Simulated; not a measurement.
# Band extrema and thermoelectric coefficients of TiO2 (Rutile)

How do electrons and holes move in TiO2 (Rutile)? Find the band edges, their curvature and the transport coefficients against doping.

Method: DFT PBEsol, scalar-relativistic, plane waves, PAW; PAW set soft_1.

The experiments to compare with:

For TiO2, rutile (literature value, 1.6 K), “Shallow Valence Band of Rutile GeO2 and P-type Doping” (2020, arxiv:2011.08928) quotes earlier work: band gap (direct gap, E perpendicular to c) 3.03 eV [Literature value quoted in a comparison table; low-temperature optical edge, probably …].

Most raw output is cut from this account.

## Step 1: Starting point

It takes space group P4_2/mnm (No. 136, tetragonal). The conventional cell has a = 4.592 Å, b = 4.592 Å, c = 2.957 Å, α = 90.00°, β = 90.00°, γ = 90.00°. Nearest to Ti lie 6 O at 1.95 to 1.98 Å. Nearest to O lie 3 Ti at 1.95 to 1.98 Å. Farther neighbours and most contacts between anions are not listed.

## Step 2: A first look on a coarse mesh

A cheap first run: it tells metal from semiconductor and sets the mesh and the occupations of what follows.

input.yaml reads:

```yaml
crystal:
  lattice:
    - [4.5922, 0.0, 0.0]
    - [0.0, 4.5922, 0.0]
    - [0.0, 0.0, 2.9574]
  atoms:
    - { symbol: Ti, position: [0.0, 0.0, 0.0] }
    - { symbol: Ti, position: [0.5, 0.5, 0.5] }
    - { symbol: O, position: [0.30496, 0.30496, 0.0] }
    - { symbol: O, position: [0.19504, 0.80496, 0.5] }
    - { symbol: O, position: [0.69504, 0.69504, 0.0] }
    - { symbol: O, position: [0.80496, 0.19504, 0.5] }
kpoints:
  mp_grid: { grid: [4, 4, 6] }
hamiltonian:
  xc: pbesol
  pseudopotentials: { kind: paw, paw: { folder: soft_1 }, xc_functional: pbe }
scf:
  occupations: { method: gaussian, width: 0.1 }
output:
  forces: true
  stress: true
  eigenvalues: true
basis:
  ecutwfc: 600.0
```

On the command line:

```sh
$ dft run input.yaml --threads 4 --pin off --max-ram 16384MiB --backend cpu --events-out ev --progress --plain --runs-dir out
```

Elapsed: 1.2 s, on 4 threads of Arm Neoverse V1, shared host; peak memory 0.41 GiB; 4.4 s of CPU time.

A gap read on the k-mesh alone can miss the band edges.

Numbers from this step:

```yaml
free_energy: -7199.6396 eV
pressure: -1.652 GPa
energy_per_atom: -1199.9399 eV
volume_per_atom: 10.39 Å³/atom
vbm_k: 0, 0, 0
cbm_k: 0, 0, 0
gap_on_the_ground_state_mesh: 1.866 eV
direct_gap_on_the_ground_state_mesh: 1.866 eV
```

The cell starts stretched (-1.7 GPa), and the mesh shows a gap of 1.87 eV.

## Step 3: Relaxing the structure

Band edges move by tens of meV for each per cent of volume, so cell and ions are relaxed before anything is read from the bands.

input.yaml, as its differences from that of step 2:

```diff
@@ -13,3 +13,3 @@
 kpoints:
-  mp_grid: { grid: [4, 4, 6] }
+  mp_grid: { grid: [6, 6, 8] }
 hamiltonian:
@@ -18,3 +18,3 @@
 scf:
-  occupations: { method: gaussian, width: 0.1 }
+  occupations: { method: gaussian, width: 0.02 }
 output:
@@ -25 +25,6 @@
   ecutwfc: 600.0
+relax:
+  adjacent_minimum: "off"
+  f_tol: 0.005
+  max_steps: 80
+  cell: { stress_tol: 0.05 }
```

Elapsed: 11 s, on 4 threads; peak memory 0.49 GiB.

The steps of the relaxation:

| step | energy less that of the first step (eV) | largest force component (eV/Å) | pressure (GPa) | volume (Å³) |
| --- | --- | --- | --- | --- |
| 1 | 0.0000 | 0.0243 | -1.66 | 62.37 |
| 2 | -0.0037 | 0.0250 | -0.49 | 62.08 |
| 3 | -0.0040 | 0.0046 | -0.02 | 61.96 |
| 4 | -0.0040 | 0.0019 | 0.00 | 61.96 |
| 5* | -0.0039 | 0.0019 | 0.00 | 61.96 |

Relaxation steps marked * repeat the geometry before them on a plane-wave basis chosen anew for their cell, so energy and pressure can jump there.

The run keeps the 16 symmetry operations that it works with, so distortions that break them were not tested.

| conventional cell, symmetrised | before | after | change |
| --- | --- | --- | --- |
| a (Å) | 4.592 | 4.591 | -0.0 % |
| b (Å) | 4.592 | 4.591 | -0.0 % |
| c (Å) | 2.957 | 2.939 | -0.6 % |
| volume (Å³/atom) | 10.39 | 10.33 | -0.7 % |

Final coordinates:

```xyz
6
Lattice="4.5913 0.0000 0.0000 0.0000 4.5913 0.0000 0.0000 0.0000 2.9392" Properties=species:S:1:pos:R:3 pbc="T T T"
Ti    0.0000    0.0000    0.0000
Ti    2.2956    2.2956    1.4696
O     1.3976    1.3976    0.0000
O     0.8981    3.6932    1.4696
O     3.1937    3.1937    0.0000
O     3.6932    0.8981    1.4696
```

This step gave:

```
free energy                         : -7199.6446 eV
pressure                            : 0.003260 GPa
energy per atom                     : -1199.9408 eV
volume per atom                     : 10.33 Å³/atom
gap on the ground-state mesh        : 1.871 eV
direct gap on the ground-state mesh : 1.871 eV
```

The relaxation ends with a largest force component of 0.0019 eV/Å and a pressure of 0.00 GPa.

## Step 4: Tight relaxation

The runs that follow take small differences, which need a base closer to rest than an ordinary relaxation gives.

input.yaml, the sections that differ from step 3:

```yaml
crystal:
  lattice:
    - [4.5912977014, 0.0, 0.0]
    - [0.0, 4.5912977014, 0.0]
    - [0.0, 0.0, 2.9392382462]
  atoms:
    - { symbol: Ti, position: [0.0, 0.0, 0.0] }
    - { symbol: Ti, position: [0.5, 0.5, 0.5] }
    - { symbol: O, position: [0.3044008497, 0.3044008497, 0.0] }
    - { symbol: O, position: [0.1955991503, 0.8044008497, 0.5] }
    - { symbol: O, position: [0.6955991503, 0.6955991503, 0.0] }
    - { symbol: O, position: [0.8044008497, 0.1955991503, 0.5] }
scf:
  occupations: { method: fixed }
relax:
  adjacent_minimum: "off"
  f_tol: 0.001
  max_steps: 60
  cell: { stress_tol: 0.01 }
# kpoints, hamiltonian, output, basis: as in step 3
```

Run time: 8.8 s. Hardware: 4 threads; peak memory 0.48 GiB.

Little changed from the start: no atom moved by 0.005 Å and no cell edge by 0.1 %.

Numbers from this step:

```yaml
pressure: 0.005350 GPa
gap_on_the_ground_state_mesh: 1.872 eV
direct_gap_on_the_ground_state_mesh: 1.872 eV
```

## Step 5: Bands over the whole zone

Transport needs the bands over the whole zone. They are solved at fixed density on 10×10×16 points, with empty bands.

input.yaml reads:

```yaml
crystal:
  lattice:
    - [4.591557563, 0.0, 0.0]
    - [0.0, 4.591557563, 0.0]
    - [0.0, 0.0, 2.9390402407]
  atoms:
    - { symbol: Ti, position: [0.0, 0.0, 0.0] }
    - { symbol: Ti, position: [0.5, 0.5, 0.5] }
    - { symbol: O, position: [0.3044241433, 0.3044241433, 0.0] }
    - { symbol: O, position: [0.1955758567, 0.8044241433, 0.5] }
    - { symbol: O, position: [0.6955758567, 0.6955758567, 0.0] }
    - { symbol: O, position: [0.8044241433, 0.1955758567, 0.5] }
kpoints:
  mp_grid: { grid: [6, 6, 8] }
  band_path:
    path:
      - [[0.0, 0.0, 0.0], [0.0, 0.5, 0.0], [0.5, 0.5, 0.0], [0.0, 0.0, 0.0], [0.0, 0.0, 0.5], [0.0, 0.5, 0.5], [0.5, 0.5, 0.5], [0.0, 0.0, 0.5]]
      - [[0.0, 0.5, 0.0], [0.0, 0.5, 0.5]]
      - [[0.5, 0.5, 0.0], [0.5, 0.5, 0.5]]
    npoints: 8
hamiltonian:
  xc: pbesol
  pseudopotentials: { kind: paw, paw: { folder: soft_1 }, xc_functional: pbe }
scf:
  occupations: { method: gaussian, width: 0.01 }
  n_extra_bands: 12
output:
  eigenvalues: true
  boltztrap: { nscf_kmesh: [10, 10, 16] }
basis:
  ecutwfc: 600.0
checkpoint:
  read: start.run
  write: ck
  compress: false
  write_wavefunctions: false
  write_every: 100000
```

The job ended after 8.1 s (4 threads; peak memory 0.57 GiB).

The electronic bands at the labelled points (eV, zero at the Fermi level of the run; v1 is the highest filled band, c1 the lowest empty one):

| point | v4 | v3 | v2 | v1 | c1 | c2 | c3 | c4 |
| --- | --- | --- | --- | --- | --- | --- | --- | --- |
| Γ | -1.61 | -1.38 | -1.38 | -0.94 | 0.94 | 1.22 | 1.51 | 1.61 |
| halfway | -2.39 | -1.97 | -1.76 | -1.17 | 1.24 | 1.55 | 1.84 | 1.91 |
| X | -2.56 | -2.56 | -1.69 | -1.69 | 1.62 | 1.62 | 2.14 | 2.14 |
| halfway | -2.39 | -2.39 | -2.04 | -2.04 | 1.34 | 1.34 | 1.88 | 1.88 |
| M | -2.21 | -2.21 | -2.01 | -2.01 | 0.97 | 0.97 | 1.63 | 1.63 |
| halfway | -2.70 | -2.08 | -2.05 | -1.34 | 1.01 | 1.62 | 1.66 | 2.15 |
| Γ | -1.61 | -1.38 | -1.38 | -0.94 | 0.94 | 1.22 | 1.51 | 1.61 |
| halfway | -2.73 | -2.44 | -2.44 | -1.40 | 1.31 | 1.64 | 1.95 | 2.25 |
| Z | -3.35 | -3.35 | -2.38 | -2.38 | 2.08 | 2.08 | 2.33 | 2.33 |
| halfway | -2.75 | -2.75 | -2.58 | -2.58 | 1.54 | 1.54 | 2.34 | 2.34 |
| R | -3.02 | -3.02 | -1.98 | -1.98 | 0.97 | 0.97 | 2.35 | 2.35 |
| halfway | -2.49 | -2.49 | -1.82 | -1.82 | 1.25 | 1.25 | 2.36 | 2.36 |
| A | -2.24 | -2.24 | -1.61 | -1.61 | 1.69 | 1.69 | 2.30 | 2.30 |
| halfway | -2.82 | -2.52 | -2.34 | -2.15 | 1.18 | 1.88 | 2.31 | 2.35 |
| Z | -3.35 | -3.35 | -2.38 | -2.38 | 2.08 | 2.08 | 2.33 | 2.33 |
| jump to X | -2.56 | -2.56 | -1.69 | -1.69 | 1.62 | 1.62 | 2.14 | 2.14 |
| halfway | -2.92 | -2.92 | -1.79 | -1.79 | 1.65 | 1.65 | 2.32 | 2.32 |
| R | -3.02 | -3.02 | -1.98 | -1.98 | 0.97 | 0.97 | 2.35 | 2.35 |
| jump to M | -2.21 | -2.21 | -2.01 | -2.01 | 0.97 | 0.97 | 1.63 | 1.63 |
| halfway | -2.77 | -2.77 | -2.29 | -2.29 | 1.79 | 1.79 | 1.97 | 1.97 |
| A | -2.24 | -2.24 | -1.61 | -1.61 | 1.69 | 1.69 | 2.30 | 2.30 |

The path shows a direct gap of 1.87 eV (valence top at Γ, conduction bottom at Γ).

## Step 6: Curvature at the band edges

The curvature is taken from levels at small steps around each extremum, in 13 directions and at two step lengths.

input.yaml, the sections that differ from step 5:

```yaml
kpoints:
  mp_grid: { grid: [6, 6, 8] }
output:
  eigenvalues: true
  eigenstates:
    kpoints:
      - [0.0, 0.0, 0.0]
      - [0.005846153, 0.0, 0.0]
      - [0.0, 0.005846153, 0.0]
      - [0.0, 0.0, 0.003742102]
      - [0.004133854, 0.004133854, 0.0]
      - [0.004133854, -0.004133854, 0.0]
      - [0.004133854, 0.0, 0.002646066]
      - [0.004133854, 0.0, -0.002646066]
      [... 204 more points cut here ...]
# crystal, hamiltonian, scf, basis, checkpoint: as in step 5
```

The job ended after 7.7 s (4 threads; peak memory 0.61 GiB; 30 s of CPU time).

This step gave:

- gap: 1.872 eV
- least direct gap at the extrema: 1.872 eV

Principal masses from central differences at 0.008 and 0.03 1/Å; none where several bands meet, where no mass tensor could be fitted or where the gap at the point is too small for a parabola. Band extrema:

| band | point | k1 | k2 | k3 | valleys in the zone | degeneracy | E - E_VBM (eV) | direct gap there (eV) | m1 (m_e) | m2 (m_e) | m3 (m_e) | DOS mass of one valley (m_e) | conductivity mass (m_e) | non-parabolicity (1/eV) |
| --- | --- | --- | --- | --- | --- | --- | --- | --- | --- | --- | --- | --- | --- | --- |
| conduction | Γ | 0 | 0 | 0 | 1 | 1 | 1.872 | 1.872 | 0.537 | 1.12 | 1.12 | 0.878 | 0.824 | - |
| conduction | M | -0.5 | -0.5 | 0 | 1 | 2 | 1.907 | 2.978 | - | - | - | - | - | - |
| conduction | R | 0 | -0.5 | -0.5 | 2 | 2 | 1.912 | 2.958 | - | - | - | - | - | - |
| valence | Γ | 0 | 0 | 0 | 1 | 1 | 0 | 1.872 | 2.74 | 2.74 | 4.52 | 3.24 | 3.16 | - |

Cartesian directions of the cell. Directional masses, by row:

| band | point | branch from the edge | offset from the edge (eV) | m along 100 (m_e) | m along 010 (m_e) | m along 001 (m_e) | m along 110 (m_e) | m along 101 (m_e) | m along 011 (m_e) | m along 111 (m_e) |
| --- | --- | --- | --- | --- | --- | --- | --- | --- | --- | --- |
| conduction | Γ | 1 | 0 | 1.11 | 1.11 | 0.537 | 1.13 | 0.726 | 0.726 | 0.826 |
| conduction | M | 1 | 0 | 0.812 | 0.812 | 0.733 | 14.8 | 0.77 | 0.77 | 2 |
| conduction | M | 2 | 0 | 0.812 | 0.812 | 0.733 | 0.416 | 0.77 | 0.77 | 0.486 |
| conduction | R | 1 | 0 | 1.52 | 0.561 | 0.999 | 1.67 | 1.21 | 2.36 | 2.63 |
| conduction | R | 2 | 0 | 1.52 | 0.561 | 0.999 | 0.544 | 1.21 | 0.424 | 0.523 |
| valence | Γ | 1 | 0 | 2.73 | 2.73 | 4.56 | 2.76 | 3.4 | 3.4 | 3.16 |

Band alignment, in eV, zero at the valence-band maximum:

|  | energy (eV) |
| --- | --- |
| conduction Γ | 1.87 |
| conduction M | 1.91 |
| conduction M | 1.91 |
| conduction R | 1.91 |
| conduction R | 1.91 |
| valence Γ | 0.00 |

The refined gap is 1.872 eV, within a few meV of the value on the ground-state mesh.

(Continued in part 2 of 2.)

[Launcher and loader lines and one remark on files are left out of these logs.]

[Logs are printed without paths, hosts, clocks, repeated set-up lines and the standing remarks that a program may print on its own settings, such as how far it seeks lower states.]

[Hosts, paths, dates, database ids (printed as entryN), source tags and the programs' standing remarks are cut or masked in the printed files.]
